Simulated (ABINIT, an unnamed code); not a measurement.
# BP (F-43m): elastic constants by linear response

Aim: elastic and dielectric response of BP (F-43m).

Method: DFT LDA, scalar-relativistic, plane waves, PseudoDojo norm-conserving pseudopotentials, in ABINIT 10.8.3.

The experiments to compare with:

“Thermal expansion coefficients of high thermal conducting BAs and BP materials” (2019, arxiv:1906.04101) reports for BP, zinc blende, by single-crystal XRD (Mo K-alpha) (metal-flux-grown single crystal, 100 K): lattice constant a (cubic a at 100 K) 4.5383 ± 0.0008 Å.

“Boron phosphide under pressure: in situ study by Raman scattering and X-ray diffraction” (2015, arxiv:1505.05714) reports for BP, zinc blende, by Raman scattering, 514.5 nm, backscattering (synthetic BP; powder or crystal not specified, 300 K): Raman mode (TO at Gamma (T2), ambient spectrum) 794 cm⁻¹ [very weak band; the pressure fit in the same paper quotes about 797 cm-1].

This is a report of a sequence of runs, with most program output left out.

### Step 1. The starting structure

It takes space group F-43m (No. 216, cubic). The conventional cell has a = 4.487 Å, b = 4.487 Å, c = 4.487 Å, α = 90.00°, β = 90.00°, γ = 90.00°. Nearest to B lie 4 P at 1.94 Å. Nearest to P lie 4 B at 1.94 Å. Farther neighbours are not listed.

### Step 2. Relaxing the cell and atoms

The harmonic expansion needs vanishing forces, and a free crystal bears no stress, so cell and atoms are brought to rest. Stress is more sensitive to the basis than forces are: the last 3 Ha under the cutoff are smoothed with ecutsm.

The starting cell comes from a relaxation made beforehand in the unnamed code (LDA, PseudoDojo NC).

Contents of relax.abi:

```
# relaxation
ionmov 2
optcell 2
dilatmx 1.08
ntime 40
tolmxf 1.0d-05
tolvrs 1.0d-14
prtwf 0
prtden 0
chksymtnons 0

# basis, mesh and filling
ecut 42.0
ecutsm 3.0
ngkpt 10 10 10
nshiftk 1
shiftk 0.0 0.0 0.0
istwfk *1
occopt 1
nband 4
nstep 100
diemac 9.0
prtebands 0
prtgsr 0
useylm 1

# cell and atoms
acell 5.996037059 5.996037059 5.996037059
rprim 
    0.0 0.7071067812 0.7071067812
    0.7071067812 0.0 0.7071067812
    0.7071067812 0.7071067812 0.0
ntypat 2
znucl 5 15
natom 2
typat 1 2
xred 
    0.0 0.0 0.0
    0.25 0.25 0.25
pp_dirpath "./pseudo"
pseudos "B.upf, P.upf"
```

Launch:

```sh
OMP_NUM_THREADS=1 mpirun -n 4 abinit relax.abi > relax.log
```

Hardware: 4 MPI ranks of Intel Xeon at 2.70GHz, shared host.

Little changed from the start: no atom moved by 0.005 Å and no cell edge by 0.1 %.

Read from the output:

```
volume per atom : 11.29 Å³
pressure        : -0.002392 GPa
```

### Step 3. Ground state

First-order wavefunctions inherit every error of the ground state, hence the very tight tolvrs. The mesh is shifted off Γ, since shifted meshes converge sums over the zone faster. ecutsm smooths the kinetic energy at the cutoff, which the strain response needs since the basis changes with the cell.

Contents of gs.abi:

```
# ground state
tolvrs 1.0d-16
prtden 1
prtwf 1

# basis, mesh and filling
ecut 42.0
ecutsm 3.0
ngkpt 8 8 8
nshiftk 4
shiftk 
    0.5 0.5 0.5
    0.5 0.0 0.0
    0.0 0.5 0.0
    0.0 0.0 0.5
istwfk *1
occopt 1
nband 4
nstep 100
diemac 9.0
prtebands 0
prtgsr 0
useylm 1

# cell and atoms
acell 5.996005642 5.996005642 5.996005642
rprim 
    0.0 0.7071067812 0.7071067812
    0.7071067812 0.0 0.7071067812
    0.7071067812 0.7071067812 0.0
ntypat 2
znucl 5 15
natom 2
typat 1 2
xred 
    0.0 0.0 0.0
    0.25 0.25 0.25
pp_dirpath "./pseudo"
pseudos "B.upf, P.upf"
```

Launch:

```sh
OMP_NUM_THREADS=1 mpirun -n 4 abinit gs.abi > gs.log
```

Numbers from this step:

| Item | Value |
| --- | --- |
| pressure | -0.005687 GPa |

The cell stands at -0.0057 GPa, close enough for phonons.

### Step 4. Empty bands

Empty bands on the ground state's density check that the gap assumed so far is there in this cell.

Contents of gap.abi:

```
# empty bands on the ground state's density
iscf -2
getden_filepath "gso_DEN"
tolwfr 1.0d-12
nbdbuf 2
prtwf 0

# basis, mesh and filling
ecut 42.0
ecutsm 3.0
ngkpt 12 12 12
nshiftk 1
shiftk 0.0 0.0 0.0
istwfk *1
occopt 1
nband 8
nstep 100
diemac 9.0
prtebands 0
prtgsr 0
useylm 1

# cell and atoms
acell 5.996005642 5.996005642 5.996005642
rprim 
    0.0 0.7071067812 0.7071067812
    0.7071067812 0.0 0.7071067812
    0.7071067812 0.7071067812 0.0
ntypat 2
znucl 5 15
natom 2
typat 1 2
xred 
    0.0 0.0 0.0
    0.25 0.25 0.25
pp_dirpath "./pseudo"
pseudos "B.upf, P.upf"
```

Launch:

```sh
OMP_NUM_THREADS=1 mpirun -n 4 abinit gap.abi > gap.log
```

Numbers from this step:

```
gap on the k-mesh : 1.157 eV
```

In this cell the gap on the mesh is 1.2 eV, indirect (smallest direct 3.4 eV), so fixed occupations hold.

### Step 5. Linear response at Γ

The derivative of the wavefunctions by k comes first, since the response to a field is built on it; then the field and the displacements that symmetry doesn't supply are solved at q = 0. Strain perturbations add the elastic and piezoelectric tensors.

It reads the wavefunctions written in step 3.

Contents of dfpt_gamma.abi:

```
ndtset 2

# common to the responses
getwfk_filepath "gso_WFK"
kptopt 2
nqpt 1
qpt 0.0 0.0 0.0
asr 0
chneut 0

# d/dk
rfelfd1 2
rfdir1 1 1 1
iscf1 -3
tolwfr1 1.0d-20

# displacements, field, strain
rfphon2 1
rfatpol2 1 2
rfdir2 1 1 1
rfelfd2 3
getddk2 1
rfstrs2 3
tolvrs2 1.0d-10
prtwf2 0

# basis, mesh and filling
ecut 42.0
ecutsm 3.0
ngkpt 8 8 8
nshiftk 4
shiftk 
    0.5 0.5 0.5
    0.5 0.0 0.0
    0.0 0.5 0.0
    0.0 0.0 0.5
istwfk *1
occopt 1
nband 4
nstep 100
diemac 9.0
prtebands 0
prtgsr 0
useylm 1

# cell and atoms
acell 5.996005642 5.996005642 5.996005642
rprim 
    0.0 0.7071067812 0.7071067812
    0.7071067812 0.0 0.7071067812
    0.7071067812 0.7071067812 0.0
ntypat 2
znucl 5 15
natom 2
typat 1 2
xred 
    0.0 0.0 0.0
    0.25 0.25 0.25
pp_dirpath "./pseudo"
pseudos "B.upf, P.upf"
```

Launch:

```sh
OMP_NUM_THREADS=1 mpirun -n 4 abinit dfpt_gamma.abi > dfpt_gamma.log
```

Numbers from this step:

```yaml
miss_of_the_charge_sum_rule: 1.31e-4 e
largest_acoustic_frequency_at_the_zone_centre_before_the_sum_rule: 0.19 cm⁻¹
highest_optical_zone_centre_mode_no_lo_to_term: 821.1 cm⁻¹
lowest_optical_zone_centre_mode: 821.1 cm⁻¹
mean_high_frequency_dielectric_constant: 9.135
largest_born_charge_in_size_third_of_the_trace: 0.6432 e
```

Born charge (rows field, columns displacement), before the sum rule (e), principal values of the symmetric part by kind of site:

```
atom  atoms with these values      low   middle     high     mean
  B1                        1  -0.6431  -0.6431  -0.6431  -0.6431
  P2                        1   0.6432   0.6432   0.6432   0.6432
```

In full for B1:

```
-0.6431  0.0000  0.0000
 0.0000 -0.6431  0.0000
 0.0000  0.0000 -0.6431
```

High-frequency dielectric tensor:

```
9.14 0.00 0.00
0.00 9.14 0.00
0.00 0.00 9.14
```

The acoustic modes at Γ come out as far as 0.2 cm⁻¹ from zero, where they should vanish, a small numerical error; the Born charges miss their sum rule by 1.3e-4 e, which is good.

### Step 6. Zone-centre analysis

anaddb reads the merged derivatives, imposes the acoustic sum rule and charge neutrality, and adds the LO-TO term along chosen directions. Relaxed-ion constants follow from the clamped ones, the internal strain and the force constants.

Contents of anaddb.abi:

```
ddb_filepath "gamma_DDB"
output_file "anaddb.abo"
outdata_prefix "anaddb"
asr 1
chneut 1
enunit 2
eivec 1
nph1l 1
qph1l 0.0 0.0 0.0 1.0
dieflag 3
nph2l 3
qph2l 
    1.0 0.0 0.0 0.0
    0.0 0.0 1.0 0.0
    1.0 1.0 1.0 0.0
elaflag 3
instrflag 1
piezoflag 3
```

Contents of mrgddb.in:

```
gamma_DDB
merged
2
dfpt_gammao_DS2_DDB
gso_DDB
```

Launch:

```sh
mrgddb < mrgddb.in > mrgddb.log
OMP_NUM_THREADS=1 anaddb anaddb.abi > anaddb.log
```

Numbers from this step:

* mean static dielectric constant: 9.302
* highest mode moved by the LO-TO term: 828.5 cm⁻¹

No LO-TO term; unit eigenvectors of the mass-weighted matrix, from anaddb's displacements. Modes at Γ, with each element's share of the kinetic energy:

```
mode  frequency (cm⁻¹)  symmetry  B %  P %
   1               0.0  acoustic   26   74
   2               0.0  acoustic   26   74
   3               0.0  acoustic   26   74
   4             821.1        T2   74   26
   5             821.1        T2   74   26
   6             821.1        T2   74   26
```

Displacements in mode 5 (821.1 cm⁻¹), the largest set to 1:
```
B1   0.00 -1.00  0.00
P2   0.00  0.35  0.00
```

Trace of the oscillator strength, degenerate modes summed. Lines of the infrared spectrum (strongest = 100):

```
position (cm⁻¹)  lines merged  IR intensity, relative
            821             3                     100
```

Static dielectric tensor (ions relaxed, fixed cell):

```
9.30 0.00 0.00
0.00 9.30 0.00
0.00 0.00 9.30
```

C, clamped ions (GPa):

```
358.5  82.8  82.8   0.0   0.0   0.0
 82.8 358.5  82.8   0.0   0.0   0.0
 82.8  82.8 358.5   0.0   0.0   0.0
  0.0   0.0   0.0 219.2   0.0   0.0
  0.0   0.0   0.0   0.0 219.2   0.0
  0.0   0.0   0.0   0.0   0.0 219.2
```

C, relaxed ions (GPa):

```
358.5  82.8  82.8   0.0   0.0   0.0
 82.8 358.5  82.8   0.0   0.0   0.0
 82.8  82.8 358.5   0.0   0.0   0.0
  0.0   0.0   0.0 195.5   0.0   0.0
  0.0   0.0   0.0   0.0 195.5   0.0
  0.0   0.0   0.0   0.0   0.0 195.5
```

Piezoelectric e, clamped ions (C/m²). Tensor:

```
field along  xx  yy  zz      yz      xz      xy
          x   0   0   0  0.0764       0       0
          y   0   0   0       0  0.0764       0
          z   0   0   0       0       0  0.0764
```

Piezoelectric e, relaxed ions (C/m²). Tensor:

```
field along  xx  yy  zz       yz       xz       xy
          x   0   0   0  -0.1106        0        0
          y   0   0   0        0  -0.1106        0
          z   0   0   0        0        0  -0.1106
```

The rule moves no optical mode by more than 0.1 cm⁻¹.

### Step 7. Sum rules set otherwise (asr 0)

Without the rule the raw error of the acoustic modes shows.

Edit anaddb.abi of step 6 so:

```diff
@@ -3,4 +3,4 @@
 outdata_prefix "anaddb"
-asr 1
-chneut 1
+asr 0
+chneut 0
 enunit 2
```

mrgddb.in is that of step 6.

Zone-centre frequencies as printed; negative means imaginary. Modes:

```
mode  frequency (cm⁻¹)
   1              0.19
   2              0.19
   3              0.19
   4             821.1
   5             821.1
   6             821.1
```

### Step 8. Cross-check with the unnamed code

The same cell, potentials and cutoff go through another code, on another k mesh. Its k mesh is centred on Γ.

This step: DFT LDA, scalar-relativistic, plane waves, PseudoDojo norm-conserving pseudopotentials (unnamed code).

Contents of input.yaml:

```yaml
crystal:
  lattice:
    - [0.0, 2.2436141376, 2.2436141376]
    - [2.2436141376, 0.0, 2.2436141376]
    - [2.2436141376, 2.2436141376, 0.0]
  atoms:
    - { symbol: B, position: [0.0, 0.0, 0.0] }
    - { symbol: P, position: [0.25, 0.25, 0.25] }
kpoints:
  mp_grid: { grid: [12, 12, 12] }
hamiltonian:
  xc: lda
  pseudopotentials: { kind: nc, accuracy: standard }
scf:
  occupations: { method: fixed }
output:
  eigenvalues: true
basis:
  ecutwfc: 1142.878
phonons:
  method: dfpt
  dielectric: true
  rigid_motions: translations
```

Launch:

```sh
dft run input.yaml --threads 4 --pin off --max-ram 8192MiB --backend cpu --events-out ev --progress --plain --runs-dir out
```

Wall time 24 s (4 threads); peak memory 0.92 GiB.

Read from the output:

* sum-rule residual before enforcement: 5.95e-5 eV/Å²
* miss of the charge sum rule: 1.26e-4 e
* estimated error of the dielectric tensor: 0.02534
* estimated error of the Born charges: 0.005436 e
* mean high-frequency dielectric constant: 9.137
* largest Born charge in size (third of the trace): 0.643 e
* mean static dielectric constant: 9.304

Transverse modes. Lines of the infrared spectrum (strongest = 100):

```
position (cm⁻¹)  label  IR intensity ((D/Å)²/amu), degenerate modes summed, relative
            821     T2                                                           100
```

### Step 9. The two compared: ABINIT PseudoDojo and the unnamed code, PseudoDojo

Numbers from this step:

```
root-mean-square difference : 0.04 cm⁻¹
largest difference          : 0.04 cm⁻¹
```

Frequencies side by side, by row:

```
q (reciprocal lattice)  mode  ABINIT PseudoDojo (cm⁻¹)  unnamed, PseudoDojo (cm⁻¹)
                 0 0 0     1                         0                          0
                 0 0 0     2                         0                          0
                 0 0 0     3                         0                          0
                 0 0 0     4                     821.1                      821.1
                 0 0 0     5                     821.1                      821.1
                 0 0 0     6                     821.1                      821.1
```

The two runs side by side. Further quantities:

```
                                                                               quantity  ABINIT PseudoDojo  unnamed, PseudoDojo
                                                                                mean ε∞              9.135               9.137
largest Born charge in size (e; the first before, the second after the charge sum rule)              0.643               0.643
                                                       summed IR intensity ((D/Å)²/amu)              3.573               3.571
```

At the zone centre the largest difference (acoustic modes at Γ apart) is 0.005 % of the highest mode.

### Step 10. Finite strains in the unnamed code

Finite strains of the cell give the same constants by another road.

Edit input.yaml of step 8 so:

```diff
@@ -16,2 +16,4 @@
 output:
+  forces: true
+  stress: true
   eigenvalues: true
@@ -19,5 +21,3 @@
   ecutwfc: 1142.878
-phonons:
-  method: dfpt
-  dielectric: true
-  rigid_motions: translations
+elastic:
+  mode: relaxed_ion
```

It took 49 s on 4 threads; peak memory 0.57 GiB.

Numbers from this step:

```
pressure : -0.005889 GPa
```

The Voigt bulk modulus by finite strains is 174.7 GPa.

### Step 11. The two compared

The two runs side by side. Further quantities:

```
 quantity  ABINIT  unnamed
C11 (GPa)   358.5   358.5
C12 (GPa)   82.85   82.84
C13 (GPa)   82.85   82.84
C22 (GPa)   358.5   358.5
C23 (GPa)   82.85   82.84
C33 (GPa)   358.5   358.5
C44 (GPa)   195.5   195.5
C55 (GPa)   195.5   195.5
C66 (GPa)   195.5   195.5
```

### Step 12. Summary of results

```yaml
space_group_after_relaxation: F-43m
volume_per_atom: 11.3 Å³
highest_optical_zone_centre_mode_no_lo_to_term: 821.1 cm⁻¹
highest_mode_moved_by_the_lo_to_term: 828.5 cm⁻¹
mean_high_frequency_dielectric_constant: 9.14
largest_born_charge_in_size_third_of_the_trace: 0.643 e
mean_static_dielectric_constant: 9.30
c11_c33_c44_c12_relaxed_ions: 358.5, 358.5, 195.5, 82.85 GPa
imaginary_optical_modes_at_the_zone_centre_no_q_mesh_in_this_session: none
largest_difference_from_dft_pseudodojo: 0.04 cm⁻¹
```

What this shows: BP (F-43m) has a bulk modulus of 174.7 GPa (Voigt mean, relaxed ions). Its largest piezoelectric constant is 0.11 C/m² in size. At the LDA level the optical modes of BP (F-43m) at the zone centre (no LO-TO term) lie at 821 cm⁻¹. Along the directions run, the highest mode that the macroscopic field moves lies at 829 cm⁻¹. Lattice motion raises the mean dielectric constant from 9.135 to 9.302. Letting the ions relax under strain lowers the stiffness by up to 24 GPa. Strain response and finite strains agree within 0.0 % of the largest constant. The Lyddane-Sachs-Teller relation holds: (ωLO/ωTO)² is 1.02 and ε₀/ε∞ is 1.02. ABINIT PseudoDojo and the unnamed code, PseudoDojo agree to 0.04 cm⁻¹ (0.005 % of the highest mode compared) on all solved modes but the acoustic ones at Γ, without the LO-TO term. These are harmonic frequencies at zero temperature: anharmonic shifts and linewidths and thermal expansion are left out.

Comparison with the measured values:

```
                                      quantity  measured  LDA PseudoDojo norm-conserving, ABINIT  LDA PseudoDojo norm-conserving
                        lattice constant a (Å)    4.5383                          4.487 (-1.1 %)                               -
Raman mode, TO at Gamma (T2), ambient … (cm⁻¹)       794                            821 (+3.4 %)                    821 (+3.4 %)
```

Measured values from arxiv:1906.04101 (2019) and arxiv:1505.05714 (2015).

How well it matches: The lattice constant a is off by -1.1 %: fair agreement. The Raman mode is off by +3.4 % at LDA PseudoDojo norm-conserving, ABINIT: fair agreement. The grades are ours: good and fair within 0.7 and 1.5 % for the lattice constant a and 3 and 7 % for the Raman mode. For lattice constants and Raman mode the calculation has a static lattice, without zero-point motion or thermal expansion (measured at up to 300 K).

[Host names and launcher messages were left out of these logs when they were recorded.]

[Logs are printed without paths, hosts, clocks, repeated set-up lines and the standing remarks that a program may print on its own settings, such as how far it seeks lower states.]

[Hosts, paths, dates, database ids (printed as entryN), source tags and the programs' standing remarks are cut or masked in the printed files.]
